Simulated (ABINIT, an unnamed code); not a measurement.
# Au (Gold): electron-phonon coupling, part 3 of 7

Aim: phonons of metallic Au (Gold) and how strongly they couple to the electrons.

ABINIT 10.8.3; DFT PBE, scalar-relativistic, plane waves, PseudoDojo norm-conserving pseudopotentials.

So far. Step 3 (Relaxation): The volume changes by +6.4 % in this run and stands +6.4 % from the first cell. Step 4 (Self-consistent run for the response): The cell stands at -1.6 GPa: the relaxation ran with a smoothed and higher cutoff, and the difference is a stress of the finite basis. The relaxed cell has a = 4.155 Å (conventional setting).

The database entry behind the starting cell differs from later determinations by our own check (0.1 to 0.3 % short, probably kX units), so it need not match the best structure at ambient conditions.

## 6. Phonons on a q mesh

Linear response treats each wavevector of the 6×6×6 mesh in the unit cell; the first-order potentials are kept for the electron-phonon matrix elements.

Contents of dfpt_q.abi:

```
ndtset 15

# wavevectors
qpt1 0.1666666667 0.0 0.0
qpt2 0.3333333333 0.0 0.0
qpt3 0.5 0.0 0.0
qpt4 0.1666666667 0.1666666667 0.0
qpt5 0.3333333333 0.1666666667 0.0
qpt6 0.5 0.1666666667 0.0
qpt7 -0.3333333333 0.1666666667 0.0
qpt8 -0.1666666667 0.1666666667 0.0
qpt9 0.3333333333 0.3333333333 0.0
qpt10 0.5 0.3333333333 0.0
qpt11 -0.3333333333 0.3333333333 0.0
qpt12 0.5 0.5 0.0
qpt13 0.5 0.3333333333 0.1666666667
qpt14 -0.3333333333 0.3333333333 0.1666666667
qpt15 -0.3333333333 0.5 0.1666666667

# displacements
getwfk_filepath "gso_WFK"
getwfq_filepath "gso_WFK"
kptopt 3
nqpt 1
rfphon 1
rfatpol 1 1
rfdir 1 1 1
tolvrs 1.0d-10
prtwf 0
prtpot 1

# basis, mesh and filling
ecut 32.0
ngkpt 12 12 12
nshiftk 1
shiftk 0.0 0.0 0.0
istwfk *1
occopt 7
tsmear 0.01
nband 16
nstep 100
diemac 1000000.0
prtebands 0
prtgsr 0

# cell and atoms
acell 3*1.0 Angstrom
rprim 
    0.0 2.07764838 2.07764838
    2.07764838 0.0 2.07764838
    2.07764838 2.07764838 0.0
ntypat 1
znucl 79
natom 1
typat 1
xred 
    0.0 0.0 0.0
pp_dirpath "./pseudo"
pseudos "Au.upf"
```

Run with:

```sh
> OMP_NUM_THREADS=1 mpirun -n 16 abinit dfpt_q.abi > dfpt_q.log
```

Numbers of over 12 decimals in the logs are rounded to 6 here.

dfpt_q.abo, the main output file:

```text
[banners, grids, parts of the stress and lines that vanish by symmetry left out]
- input  file    -> dfpt_q.abi
- output file    -> dfpt_q.abo
- root for input  files -> dfpt_qi
[...]
DATASET    1 : space group Fm -3 m (#225); Bravais cF (face-center cubic)
[...]
nfft =       27000          nkpt =        1728
[...]
DATASET    2 : space group Fm -3 m (#225); Bravais cF (face-center cubic)
[...]
nfft =       27000          nkpt =        1728
[...]
DATASET    3 : space group Fm -3 m (#225); Bravais cF (face-center cubic)
[...]
nfft =       27000          nkpt =        1728
[...]
DATASET    4 : space group Fm -3 m (#225); Bravais cF (face-center cubic)
[...]
nfft =       27000          nkpt =        1728
[...]
DATASET   14 : space group Fm -3 m (#225); Bravais cF (face-center cubic)
[...]
nfft =       27000          nkpt =        1728
[...]
DATASET   15 : space group Fm -3 m (#225); Bravais cF (face-center cubic)
[...]
nfft =       27000          nkpt =        1728
[...]
== DATASET  1 ==================================================================
[...]
cutoff_energies: {ecut:  32.0, pawecutdg:  -1.0, }
[...]
Perturbation : displacement of atom   1   along direction   1
[...]
-ETOT  1   2.309861     -4.627E+03 8.885E+00 3.608E+04
 ETOT  2  0.974637     -1.335E+00 1.982E-02 1.210E+04
 ETOT  3  0.758401     -2.162E-01 1.927E-03 1.896E+03
 ETOT  4  0.711403     -4.700E-02 4.408E-05 8.462E+00
 ETOT  5  0.711068     -3.352E-04 1.859E-06 4.065E-01
[...]
At SCF step   13       vres2   =  1.72E-12 < tolvrs=  1.00E-10 =>converged.
[...]
Perturbation : displacement of atom   1   along direction   2
[...]
-ETOT  1   1.098595     -3.885E+03 8.880E+00 4.712E+02
[...]
At SCF step   10       vres2   =  1.76E-11 < tolvrs=  1.00E-10 =>converged.
[...]
Phonon wavevector (reduced coordinates) :  0.16667  0.00000  0.00000
 Phonon energies in Hartree :
[...]
Phonon frequencies in cm-1    :
-  2.232246E+01  2.232246E+01  6.626314E+01
[...]
== DATASET  2 ==================================================================
[...]
cutoff_energies: {ecut:  32.0, pawecutdg:  -1.0, }
[...]
Perturbation : displacement of atom   1   along direction   1
[...]
-ETOT  1   3.230788     -4.600E+03 8.903E+00 2.211E+03
[...]
At SCF step   11       vres2   =  1.70E-11 < tolvrs=  1.00E-10 =>converged.
[...]
Perturbation : displacement of atom   1   along direction   2
[...]
-ETOT  1   1.408584     -3.911E+03 8.885E+00 4.550E+02
[...]
At SCF step   10       vres2   =  1.74E-11 < tolvrs=  1.00E-10 =>converged.
[...]
Phonon wavevector (reduced coordinates) :  0.33333  0.00000  0.00000
 Phonon energies in Hartree :
[...]
Phonon frequencies in cm-1    :
-  4.378462E+01  4.378462E+01  1.167954E+02
[...]
== DATASET  3 ==================================================================
[...]
cutoff_energies: {ecut:  32.0, pawecutdg:  -1.0, }
[...]
Perturbation : displacement of atom   1   along direction   1
[...]
-ETOT  1   4.052724     -4.586E+03 8.913E+00 6.089E+02
[...]
Perturbation : displacement of atom   1   along direction   2
[...]
-ETOT  1   1.624782     -3.924E+03 8.889E+00 4.391E+02
[...]
Phonon wavevector (reduced coordinates) :  0.50000  0.00000  0.00000
 Phonon energies in Hartree :
[...]
Phonon frequencies in cm-1    :
-  5.382229E+01  5.382229E+01  1.386233E+02
[...]
== DATASET  4 ==================================================================
[...]
cutoff_energies: {ecut:  32.0, pawecutdg:  -1.0, }
[...]
Perturbation : displacement of atom   1   along direction   1
[...]
-ETOT  1   2.402269     -4.426E+03 8.884E+00 3.107E+04
[...]
Phonon wavevector (reduced coordinates) :  0.16667  0.16667  0.00000
 Phonon energies in Hartree :
[...]
Phonon frequencies in cm-1    :
-  3.251296E+01  3.251296E+01  7.180172E+01
[...]
== DATASET  5 ==================================================================
[...]
Perturbation : displacement of atom   1   along direction   1
[...]
-ETOT  1   3.349707     -4.615E+03 8.900E+00 5.934E+03
[...]
Perturbation : displacement of atom   1   along direction   2
[...]
-ETOT  1   1.918171     -4.091E+03 8.888E+00 2.680E+03
[...]
Perturbation : displacement of atom   1   along direction   3
[...]
-ETOT  1   1.515138     -3.952E+03 8.890E+00 4.795E+02
[...]
Phonon wavevector (reduced coordinates) :  0.33333  0.16667  0.00000
 Phonon energies in Hartree :
[...]
Phonon frequencies in cm-1    :
-  4.934505E+01  4.934787E+01  1.078592E+02
[...]
== DATASET  6 ==================================================================
[...]
Perturbation : displacement of atom   1   along direction   1
[...]
-ETOT  1   3.869929     -4.539E+03 8.911E+00 7.615E+02
[...]
Perturbation : displacement of atom   1   along direction   2
[...]
-ETOT  1   1.954683     -4.034E+03 8.892E+00 6.857E+02
[...]
Perturbation : displacement of atom   1   along direction   3
[...]
-ETOT  1   1.702618     -3.956E+03 8.892E+00 4.570E+02
[...]
Phonon wavevector (reduced coordinates) :  0.50000  0.16667  0.00000
 Phonon energies in Hartree :
[...]
Phonon frequencies in cm-1    :
-  5.720270E+01  6.689183E+01  1.289004E+02
[...]
== DATASET  7 ==================================================================
[...]
Perturbation : displacement of atom   1   along direction   1
[...]
-ETOT  1   3.190227     -4.405E+03 8.905E+00 7.334E+02
[...]
Phonon wavevector (reduced coordinates) : -0.33333  0.16667  0.00000
 Phonon energies in Hartree :
[...]
Phonon frequencies in cm-1    :
-  5.021625E+01  6.935568E+01  1.229117E+02
[...]
== DATASET  8 ==================================================================
[...]
Phonon wavevector (reduced coordinates) : -0.16667  0.16667  0.00000
 Phonon energies in Hartree :
[...]
Phonon frequencies in cm-1    :
-  3.260036E+01  4.851596E+01  9.660861E+01
[...]
== DATASET  9 ==================================================================
[...]
Phonon wavevector (reduced coordinates) :  0.33333  0.33333  0.00000
 Phonon energies in Hartree :
[...]
Phonon frequencies in cm-1    :
-  6.316975E+01  6.316975E+01  1.182418E+02
[...]
== DATASET 10 ==================================================================
[...]
Phonon wavevector (reduced coordinates) :  0.50000  0.33333  0.00000
 Phonon energies in Hartree :
[...]
Phonon frequencies in cm-1    :
-  6.951946E+01  7.793061E+01  1.248563E+02
[...]
== DATASET 11 ==================================================================
[...]
Phonon wavevector (reduced coordinates) : -0.33333  0.33333  0.00000
 Phonon energies in Hartree :
[...]
Phonon frequencies in cm-1    :
-  6.228377E+01  1.041679E+02  1.067864E+02
[...]
== DATASET 12 ==================================================================
[...]
Perturbation : displacement of atom   1   along direction   1
[...]
-ETOT  1   3.595093     -4.354E+03 8.905E+00 3.934E+02
[...]
Phonon wavevector (reduced coordinates) :  0.50000  0.50000  0.00000
 Phonon energies in Hartree :
[...]
Phonon frequencies in cm-1    :
-  7.660803E+01  7.660803E+01  1.338662E+02
[...]
== DATASET 13 ==================================================================
[...]
Perturbation : displacement of atom   1   along direction   1
[...]
-ETOT  1   3.962305     -4.608E+03 8.909E+00 1.797E+03
[...]
Perturbation : displacement of atom   1   along direction   2
[...]
-ETOT  1   2.963573     -4.317E+03 8.900E+00 1.068E+03
[...]
Phonon wavevector (reduced coordinates) :  0.50000  0.33333  0.16667
 Phonon energies in Hartree :
[...]
Phonon frequencies in cm-1    :
-  5.677732E+01  7.578286E+01  1.185314E+02
[...]
== DATASET 14 ==================================================================
[...]
cutoff_energies: {ecut:  32.0, pawecutdg:  -1.0, }
[...]
Perturbation : displacement of atom   1   along direction   1
[...]
-ETOT  1   3.307922     -4.379E+03 8.910E+00 4.654E+02
[...]
Perturbation : displacement of atom   1   along direction   2
[...]
-ETOT  1   2.794910     -4.232E+03 8.900E+00 5.133E+02
[...]
Perturbation : displacement of atom   1   along direction   3
[...]
-ETOT  1   2.098473     -4.076E+03 8.898E+00 4.343E+02
[...]
Phonon wavevector (reduced coordinates) : -0.33333  0.33333  0.16667
 Phonon energies in Hartree :
[...]
Phonon frequencies in cm-1    :
-  6.323154E+01  9.137313E+01  1.161776E+02
[...]
== DATASET 15 ==================================================================
[...]
cutoff_energies: {ecut:  32.0, pawecutdg:  -1.0, }
[...]
Perturbation : displacement of atom   1   along direction   1
[...]
-ETOT  1   3.087765     -4.289E+03 8.904E+00 3.889E+02
[...]
At SCF step   10       vres2   =  3.31E-11 < tolvrs=  1.00E-10 =>converged.
[...]
Perturbation : displacement of atom   1   along direction   2
[...]
-ETOT  1   3.362455     -4.334E+03 8.904E+00 3.390E+02
[...]
ETOT  9   2.526477     -6.212E-10 8.697E-12 2.327E-09
 ETOT 10   2.526477     -1.091E-11 1.693E-13 2.149E-11
 At SCF step   10       vres2   =  2.15E-11 < tolvrs=  1.00E-10 =>converged.
[...]
Phonon wavevector (reduced coordinates) : -0.33333  0.50000  0.16667
 Phonon energies in Hartree :
[...]
Phonon frequencies in cm-1    :
-  7.306670E+01  8.885025E+01  1.187167E+02
[...]
fcart2     0.0000000000E+00  0.0000000000E+00  0.0000000000E+00
            fcart3     0.0000000000E+00  0.0000000000E+00  0.000000
================================================================================
```

This step gave:

```yaml
lowest_mode_on_the_q_mesh_acoustic_ones_at_the_zone_centre_apart: 22.32 cm⁻¹
```

Frequencies (cm⁻¹) before the sum rule at the irreducible wavevectors but Γ, which is solved apart; negative means imaginary. Frequencies by wavevector:

| q (fractions) | star | mode 1 | mode 2 | mode 3 |
| --- | --- | --- | --- | --- |
| 0.1667 0 0 | 8 | 22.32 | 22.32 | 66.26 |
| 0.3333 0 0 | 8 | 43.78 | 43.78 | 116.8 |
| 0.5 0 0 | 4 | 53.82 | 53.82 | 138.6 |
| 0.1667 0.1667 0 | 6 | 32.51 | 32.51 | 71.8 |
| 0.3333 0.1667 0 | 24 | 49.35 | 49.35 | 107.9 |
| 0.5 0.1667 0 | 24 | 57.2 | 66.89 | 128.9 |
| -0.3333 0.1667 0 | 24 | 50.22 | 69.36 | 122.9 |
| -0.1667 0.1667 0 | 12 | 32.6 | 48.52 | 96.61 |
| 0.3333 0.3333 0 | 6 | 63.17 | 63.17 | 118.2 |
| 0.5 0.3333 0 | 24 | 69.52 | 77.93 | 124.9 |
| -0.3333 0.3333 0 | 12 | 62.28 | 104.2 | 106.8 |
| 0.5 0.5 0 | 3 | 76.61 | 76.61 | 133.9 |
| 0.5 0.3333 0.1667 | 24 | 56.78 | 75.78 | 118.5 |
| -0.3333 0.3333 0.1667 | 24 | 63.23 | 91.37 | 116.2 |
| -0.3333 0.5 0.1667 | 12 | 73.07 | 88.85 | 118.7 |

## 7. Interpolated phonon bands

anaddb transforms the dynamical matrices to force constants and back along the path; points of the mesh come back as solved, but for the sum rule and, in polar crystals, the LO-TO term at Γ; the rest is interpolation.

Contents of anaddb.abi:

```
ddb_filepath "all_DDB"
output_file "anaddb.abo"
outdata_prefix "anaddb"
ifcflag 1
ngqpt 6 6 6
nqshft 1
q1shft 0.0 0.0 0.0
asr 1
chneut 0
dipdip 0
dipquad 0
quadquad 0
enunit 0
eivec 0
nph1l 62
qph1l 
    0.0 0.0 0.0 1.0
    0.05 0.0 0.05 1.0
    0.1 0.0 0.1 1.0
    0.15 0.0 0.15 1.0
    0.2 0.0 0.2 1.0
    0.25 0.0 0.25 1.0
    0.3 0.0 0.3 1.0
    0.35 0.0 0.35 1.0
    0.4 0.0 0.4 1.0
    0.45 0.0 0.45 1.0
    0.5 0.0 0.5 1.0
    0.5125 0.025 0.5125 1.0
    0.525 0.05 0.525 1.0
    0.5375 0.075 0.5375 1.0
    0.55 0.1 0.55 1.0
    0.5625 0.125 0.5625 1.0
    0.575 0.15 0.575 1.0
    0.5875 0.175 0.5875 1.0
    0.6 0.2 0.6 1.0
    0.6125 0.225 0.6125 1.0
    0.625 0.25 0.625 1.0
    0.375 0.375 0.75 1.0
    0.3375 0.3375 0.675 1.0
    0.3 0.3 0.6 1.0
    0.2625 0.2625 0.525 1.0
    0.225 0.225 0.45 1.0
    0.1875 0.1875 0.375 1.0
    0.15 0.15 0.3 1.0
    0.1125 0.1125 0.225 1.0
    0.075 0.075 0.15 1.0
    0.0375 0.0375 0.075 1.0
    0.0 0.0 0.0 1.0
    0.05 0.05 0.05 1.0
    0.1 0.1 0.1 1.0
    0.15 0.15 0.15 1.0
    0.2 0.2 0.2 1.0
    0.25 0.25 0.25 1.0
    0.3 0.3 0.3 1.0
    0.35 0.35 0.35 1.0
    0.4 0.4 0.4 1.0
    0.45 0.45 0.45 1.0
    0.5 0.5 0.5 1.0
    0.5 0.475 0.525 1.0
    0.5 0.45 0.55 1.0
    0.5 0.425 0.575 1.0
    0.5 0.4 0.6 1.0
    0.5 0.375 0.625 1.0
    0.5 0.35 0.65 1.0
    0.5 0.325 0.675 1.0
    0.5 0.3 0.7 1.0
    0.5 0.275 0.725 1.0
    0.5 0.25 0.75 1.0
    0.5 0.225 0.725 1.0
    0.5 0.2 0.7 1.0
    0.5 0.175 0.675 1.0
    0.5 0.15 0.65 1.0
    0.5 0.125 0.625 1.0
    0.5 0.1 0.6 1.0
    0.5 0.075 0.575 1.0
    0.5 0.05 0.55 1.0
    0.5 0.025 0.525 1.0
    0.5 0.0 0.5 1.0
```

Contents of mrgddb.in:

```
all_DDB
merged
16
dfpt_gammao_DDB
dfpt_qo_DS1_DDB
dfpt_qo_DS2_DDB
dfpt_qo_DS3_DDB
dfpt_qo_DS4_DDB
dfpt_qo_DS5_DDB
dfpt_qo_DS6_DDB
dfpt_qo_DS7_DDB
dfpt_qo_DS8_DDB
dfpt_qo_DS9_DDB
dfpt_qo_DS10_DDB
dfpt_qo_DS11_DDB
dfpt_qo_DS12_DDB
dfpt_qo_DS13_DDB
dfpt_qo_DS14_DDB
dfpt_qo_DS15_DDB
```

Run with:

```sh
> mrgddb < mrgddb.in > mrgddb.log
> OMP_NUM_THREADS=1 anaddb anaddb.abi > anaddb.log
```

anaddb.abo, the main output file:

```text
[banners, grids, parts of the stress and lines that vanish by symmetry left out]
-outvars_anaddb: echo values of input variables ----------------------

 Flags :
[...]
Phonon wavevector (reduced coordinates) :  0.00000  0.00000  0.00000
 Phonon energies in Hartree :
[...]
Phonon frequencies in cm-1    :
-  0.000000E+00  0.000000E+00  0.000000E+00
[...]
Phonon wavevector (reduced coordinates) :  0.05000  0.00000  0.05000
 Phonon energies in Hartree :
[...]
Phonon frequencies in cm-1    :
-  9.215942E+00  9.215942E+00  2.280857E+01
[...]
Phonon wavevector (reduced coordinates) :  0.10000  0.00000  0.10000
 Phonon energies in Hartree :
[...]
Phonon frequencies in cm-1    :
-  1.880508E+01  1.880508E+01  4.485541E+01
[...]
Phonon wavevector (reduced coordinates) :  0.15000  0.00000  0.15000
 Phonon energies in Hartree :
[...]
Phonon frequencies in cm-1    :
-  2.895045E+01  2.895045E+01  6.538341E+01
[...]
Phonon wavevector (reduced coordinates) :  0.20000  0.00000  0.20000
 Phonon energies in Hartree :
[...]
Phonon frequencies in cm-1    :
-  3.938735E+01  3.938735E+01  8.367859E+01
  Phonon wavevector (reduced coordinates) :  0.25000  0.00000  0.25000
 Phonon energies in Hartree :
[...]
Phonon frequencies in cm-1    :
-  4.937391E+01  4.937391E+01  9.916773E+01
  Phonon wavevector (reduced coordinates) :  0.30000  0.00000  0.30000
 Phonon energies in Hartree :
[...]
Phonon frequencies in cm-1    :
-  5.813439E+01  5.813439E+01  1.115863E+02
  Phonon wavevector (reduced coordinates) :  0.35000  0.00000  0.35000
 Phonon energies in Hartree :
[...]
Phonon frequencies in cm-1    :
-  6.537071E+01  6.537071E+01  1.210784E+02
  Phonon wavevector (reduced coordinates) :  0.40000  0.00000  0.40000
 Phonon energies in Hartree :
[...]
Phonon frequencies in cm-1    :
-  7.112471E+01  7.112471E+01  1.279714E+02
  Phonon wavevector (reduced coordinates) :  0.45000  0.00000  0.45000
 Phonon energies in Hartree :
[...]
Phonon frequencies in cm-1    :
-  7.510479E+01  7.510479E+01  1.323258E+02
  Phonon wavevector (reduced coordinates) :  0.50000  0.00000  0.50000
 Phonon energies in Hartree :
[...]
Phonon frequencies in cm-1    :
-  7.657124E+01  7.657124E+01  1.338452E+02
  Phonon wavevector (reduced coordinates) :  0.51250  0.02500  0.51250
 Phonon energies in Hartree :
[...]
Phonon frequencies in cm-1    :
-  7.649315E+01  7.669311E+01  1.336528E+02
  Phonon wavevector (reduced coordinates) :  0.52500  0.05000  0.52500
 Phonon energies in Hartree :
[...]
Phonon frequencies in cm-1    :
-  7.625648E+01  7.707714E+01  1.330772E+02
  Phonon wavevector (reduced coordinates) :  0.53750  0.07500  0.53750
 Phonon energies in Hartree :
[...]
Phonon frequencies in cm-1    :
-  7.585477E+01  7.777389E+01  1.321230E+02
[...]
Phonon wavevector (reduced coordinates) :  0.50000  0.17500  0.67500
 Phonon energies in Hartree :
[...]
Phonon frequencies in cm-1    :
-  7.283883E+01  9.014950E+01  1.173188E+02
  Phonon wavevector (reduced coordinates) :  0.50000  0.15000  0.65000
 Phonon energies in Hartree :
[...]
Phonon frequencies in cm-1    :
-  7.344531E+01  8.633141E+01  1.213171E+02
  Phonon wavevector (reduced coordinates) :  0.50000  0.12500  0.62500
 Phonon energies in Hartree :
[...]
Phonon frequencies in cm-1    :
-  7.413795E+01  8.310584E+01  1.248963E+02
  Phonon wavevector (reduced coordinates) :  0.50000  0.10000  0.60000
 Phonon energies in Hartree :
[...]
Phonon frequencies in cm-1    :
-  7.485582E+01  8.055597E+01  1.279752E+02
  Phonon wavevector (reduced coordinates) :  0.50000  0.07500  0.57500
 Phonon energies in Hartree :
[...]
Phonon frequencies in cm-1    :
-  7.552819E+01  7.869464E+01  1.304755E+02
  Phonon wavevector (reduced coordinates) :  0.50000  0.05000  0.55000
 Phonon energies in Hartree :
[...]
Phonon frequencies in cm-1    :
-  7.608033E+01  7.746839E+01  1.323245E+02
  Phonon wavevector (reduced coordinates) :  0.50000  0.02500  0.52500
 Phonon energies in Hartree :
[...]
Phonon frequencies in cm-1    :
-  7.644413E+01  7.678750E+01  1.334614E+02
  Phonon wavevector (reduced coordinates) :  0.50000  0.00000  0.50000
 Phonon energies in Hartree :
[...]
Phonon frequencies in cm-1    :
-  7.657124E+01  7.657124E+01  1.338452E+02
-
```

This step gave:

```
lowest frequency on the path : 0 cm⁻¹
```

Anaddb. The phonon branches at the labelled points (cm⁻¹):

| point | branch 1 | branch 2 | branch 3 |
| --- | --- | --- | --- |
| Γ | 0 | 0 | 0 |
| halfway | 49 | 49 | 99 |
| X | 77 | 77 | 134 |
| halfway | 74 | 80 | 129 |
| U | 68 | 95 | 116 |
| jump to K | 68 | 95 | 116 |
| halfway | 37 | 56 | 104 |
| Γ | 0 | 0 | 0 |
| halfway | 33 | 33 | 94 |
| L | 54 | 54 | 139 |
| halfway | 58 | 79 | 125 |
| W | 72 | 104 | 104 |
| halfway | 74 | 83 | 125 |
| X | 77 | 77 | 134 |

The phonon branches as a text plot (rows in cm⁻¹):

```
    136 |            **                         *****           *
    130 |         ***  *                       *     *        **
    124 |               *                             *      *
    118 |        *       **  **               *        *    *
    113 |       *           *  *                        *
    107 |                  *                 *           * *
    101 |      *                *                        ***
     95 |                 * *               *           *
     90 |                *       *                          *
     84 |    **         *    **                        *     *
     78 |           ****                   *          *       ***
     72 |         **   ***        **                 *   ******
     66 |   *    *        *    *                    *   *
     61 |       *          *              *        *  **
     55 |                   *   *               ******
     49 |      *             **     *          *
     43 |  *                   * *       *    *
     38 |    **                 *            *
     32 |   *                    ***        *
     26 |                            *     *
     20 | **                      ***   * *
     14 |                           *    *
      9 | *                          *  *
      3 |*                            **
         Γ           X  U|K            Γ         L        W     X
```

All branches are real along the path.

[end of part 3 of 7]

[Host names and launcher messages were left out of these logs when they were recorded.]

[Logs are printed without paths, hosts, clocks, repeated set-up lines and the standing remarks that a program may print on its own settings, such as how far it seeks lower states.]

[Hosts, paths, dates, database ids (printed as entryN), source tags and the programs' standing remarks are cut or masked in the printed files.]
